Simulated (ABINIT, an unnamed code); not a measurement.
# Quasiparticle gap of K2NaInF6 (Fm-3m) in ABINIT, part 3 of 3

Aim: the G0W0 gap of K2NaInF6 (Fm-3m) on PBEsol, step by step.

ABINIT 10.8.3; PBEsol and many-body steps on it, plane waves. Known limits of the many-body steps: not at the basis limit; no spin-orbit coupling; coarse k mesh.

So far. Step 4 (Empty states on the mesh, 2×2×2 mesh, 473 bands): On this mesh the gap is 5.132 eV. Step 5 (Screening, 2×2×2 mesh, 431 bands, screening to 217.7 eV): Local fields lower ε∞ by 9 %. On a Γ-centred mesh this coarse the value itself is usually too large, while a short band sum pulls it down.

## 6. Self-energy, 2×2×2 mesh, 431 bands, screening to 217.7 eV

The self-energy is evaluated for the states that the input lists, and the levels follow from it, in one-shot runs by the linearised quasiparticle equation.

This step: G0W0 on PBEsol, plane waves, norm-conserving pseudopotentials.

run.abi reads:

```
acell 3*1.0 Angstrom
rprim 
  0.000000000000 4.365792000000 4.365792000000
  4.365792000000 0.000000000000 4.365792000000
  4.365792000000 4.365792000000 0.000000000000
ntypat 4
znucl 19 11 49 9
natom 10
typat 1 1 2 3 4 4 4 4 4 4
xred 
  0.750000000000 0.750000000000 0.750000000000
  0.250000000000 0.250000000000 0.250000000000
  0.500000000000 0.500000000000 0.500000000000
  0.000000000000 0.000000000000 0.000000000000
  0.759484000000 0.240516000000 0.240516000000
  0.240516000000 0.240516000000 0.759484000000
  0.240516000000 0.759484000000 0.759484000000
  0.240516000000 0.759484000000 0.240516000000
  0.759484000000 0.240516000000 0.759484000000
  0.759484000000 0.759484000000 0.240516000000
pp_dirpath "pseudos"
pseudos "K.upf, Na.upf, In.upf, F.upf"
ecut 38
ngkpt 2 2 2
nshiftk 1
shiftk 0 0 0
kptopt 1
chksymbreak 0
istwfk *1
occopt 1
irdwfk 1
optdriver 4
nband 431
gwcalctyp 0
ecutsigx 38
symsigma 1
nkptgw 1
kptgw 
  0.0000000000 0.0000000000 0.0000000000
bdgw 
  43 49
ecuteps 8
irdscr 1
ppmodel 1
indata_prefix "in"
outdata_prefix "out"
tmpdata_prefix "tmp"
```

The run is started by

```console
$ OMP_NUM_THREADS=1 mpirun -n 8 abinit run.abi > log
```

Numbers of over 12 decimals in the logs are rounded to 6 here.

What it wrote:

```text
.Version 10.8.3 of ABINIT. v10.8.2 released Aug 2026.

 Symmetries : space group Fm -3 m (#225); Bravais cF (face-center cubic)
[... echo of the input left out ...]
== DATASET  1 ==================================================================
-   mpi_nproc: 8, omp_nthreads: 1 (-1 if OMP is not activated)

--- !DatasetInfo
iteration_state: {dtset: 1, }
dimensions: {natom: 10, nkpt: 3, mband: 431, nsppol: 1, nspinor: 1, nspden: 1, mpw: 12627, }
cutoff_energies: {ecut:  38.0, pawecutdg:  -1.0, }
electrons: {nelect:   9.00000000E+01, charge:   0.00000000E+00, occopt:   1.00000000E+00, tsmear:   1.00000000E-02, }

 SIGMA: Calculation of the GW corrections

 Based on a program developped by R.W. Godby, V. Olevano, G. Onida, and L. Reining.
 Incorporated in ABINIT by V. Olevano, G.-M. Rignanese, and M. Torrent.
.Using double precision arithmetic ; gwpc =  8

[... cell and pseudopotentials left out ...]
--------------------------------------------------------------------------------

 ==== K-mesh for the wavefunctions ====
 Number of points in the irreducible wedge :     3
[... list of points left out ...]
 Together with 48 symmetry operations and time-reversal symmetry
 yields     8 points in the full Brillouin Zone.

 ==== Q-mesh for screening function ====
 Number of points in the irreducible wedge :     3
[... list of points left out ...]
 Together with 48 symmetry operations and time-reversal symmetry
 yields     8 points in the full Brillouin Zone.

 vcoul_init : cutoff-mode = AUXILIARY_FUNCTION
 q-points for optical limit:   1
     1)      0.000010    0.000020    0.000030
 setmesh: FFT mesh size selected  =    72x   72x   72
          total number of points  =       373248

 Number of electrons calculated from density =   90.0000; Expected =   90.0000
 average of density, n =  0.080136
 r_s =    1.4389
 omega_plasma =   27.3067 [eV]

 === KS Band Gaps ===
  >>>> For spin  1
   Minimum direct gap =   5.1322 [eV], located at k-point      :   0.0000  0.0000  0.0000
   Fundamental gap    =   5.1322 [eV], Top of valence bands at :   0.0000  0.0000  0.0000
                                       Bottom of conduction at :   0.0000  0.0000  0.0000
 SIGMA fundamental parameters:
 PLASMON POLE MODEL  1
 number of plane-waves for SigmaX                12627
 number of plane-waves for SigmaC and W           1243
 number of plane-waves for wavefunctions         12627
 number of bands                                   431
 number of independent spin polarizations            1
 number of spinorial components                      1
 number of k-points in IBZ                           3
 number of q-points in IBZ                           3
 number of symmetry operations                      48
 number of k-points in BZ                            8
 number of q-points in BZ                            8
 number of frequencies for dSigma/dE                 9
 frequency step for dSigma/dE [eV]                0.25
 number of omega for Sigma on real axis              0
 max omega for Sigma on real axis  [eV]           0.00
 zcut for avoiding poles [eV]                     0.10

 EPSILON^-1 parameters (SCR file):
 dimension of the eps^-1 matrix on file           1243
 dimension of the eps^-1 matrix used              1243
 number of plane-waves for wavefunctions         12627
 number of bands                                   431
 number of q-points in IBZ                           3
 number of frequencies                               2
 number of real frequencies                          1
 number of imag frequencies                          1

 matrix elements of self-energy operator (all in [eV])

 Perturbative Calculation

--- !SelfEnergy_ee
iteration_state: {dtset: 1, }
kpoint     : [   0.000,    0.000,    0.000, ]
spin       : 1
KS_gap     :    5.132
QP_gap     :    8.874
Delta_QP_KS:    3.742
data: !SigmaeeData |
     Band     E0 <VxcDFT>   SigX SigC(E0)      Z dSigC/dE  Sig(E)    E-E0       E
       43  -0.693 -22.294 -29.769   5.032   0.806  -0.241 -24.263  -1.969  -2.662
       44  -0.693 -22.294 -29.769   5.032   0.806  -0.241 -24.263  -1.969  -2.662
       45  -0.693 -22.294 -29.769   5.032   0.806  -0.241 -24.263  -1.969  -2.662
       46   4.439 -12.502  -8.051  -2.442   0.883  -0.133 -10.729   1.773   6.212
       47   8.677 -10.689  -5.399  -2.865   0.890  -0.123  -8.531   2.158  10.835
       48   8.677 -10.689  -5.399  -2.865   0.890  -0.123  -8.531   2.158  10.835
       49   8.677 -10.689  -5.399  -2.865   0.890  -0.123  -8.531   2.158  10.835

== END DATASET(S) ==============================================================
================================================================================

 -outvars: echo values of variables after computation  --------
           etotal      0.0000000000E+00
            nband         431
             nkpt           3
          spgroup         225
 [... the other variables as echoed above ...]

 Calculation completed.
```

Numbers from this step:

* G0W0 gap on the points computed: 8.874 eV
* starting gap on the mesh: 5.132 eV
* k of the valence top: 0, 0, 0
* k of the conduction bottom: 0, 0, 0
* Z at the valence top: 0.806
* Z at the conduction bottom: 0.883
* least direct G0W0 gap on the computed points: 8.874 eV

The gap on the mesh goes from 5.13 eV to 8.87 eV, a correction of +3.74 eV.

Limits: finite bands, cutoff and mesh; no spin-orbit coupling; coarse k mesh. v1 is the top filled band, c1 the lowest empty one. The levels before and after the correction (eV, zero at the valence-band top of each column):

```tsv
	conduction bottom	valence top
Kohn-Sham	5.13	0.00
G0W0	8.87	0.00
```

```tsv
	level	energy (eV)
Kohn-Sham	Γ v3-v1	0.000
Kohn-Sham	Γ c1	5.132
Kohn-Sham	Γ c2-c4	9.371
G0W0	Γ v3-v1	0.000
G0W0	Γ c1	8.874
G0W0	Γ c2-c4	13.497
```

## 8. Outcome

| Item | Value |
| --- | --- |
| PBEsol gap | 5.13 eV, direct |
| G0W0 gap on the mesh | 8.87 eV |
| GW settings | 2×2×2 mesh, 431 bands, screening to 217.7 eV, Godby-Needs plasmon pole |
| known limits | not at the basis limit; no spin-orbit coupling; coarse k mesh |

G0W0 moves the gap on the mesh from 5.13 eV to 8.87 eV (+3.74 eV), with Z of 0.81 and 0.88 at the edges. Local fields lower the RPA ε∞ on this mesh from 2.19 to 1.99; a Γ-centred mesh this coarse tends to raise both, most where the direct gap is narrow, while a short band sum lowers them. Only 1 of the mesh's irreducible points was corrected, so a valley elsewhere could overtake. The dearest step here is «empty states on the mesh». Bands and cutoff are finite, so the gap is not at the basis limit. The miss can reach some tenths of an eV and take either sign; the mesh is an error of its own. In the G0W0 run levels were corrected at 1 k point alone, so a gap called «on the mesh» is the least over those, and an edge elsewhere would be missed. The 2×2×2 mesh is coarse for this cell, which bears on the long-range parts of exchange and screening. The many-body steps are scalar-relativistic: spin-orbit coupling is not in them.

[Paths, hosts, dates, memory and timing lines, banners, echoed tables and standing remarks are left out of the program output.]

[Logs are printed without paths, hosts, clocks, repeated set-up lines and the standing remarks that a program may print on its own settings, such as how far it seeks lower states.]

[Runs of the session that timed out or met a known fault of the program may be left out.]

[Hosts, paths, dates, database ids (printed as entryN), source tags and the programs' standing remarks are cut or masked in the printed files.]

[G0W0 gaps are taken among the corrected bands and points alone; a level outside them can change the order at an edge.]

[Where the unnamed code stands beside ABINIT at settings called matched, ABINIT's density can come from a denser mesh and the files from another edition; pairs whose starting gaps differed by over 0.03 eV were left out, so agreement reads better than it is.]
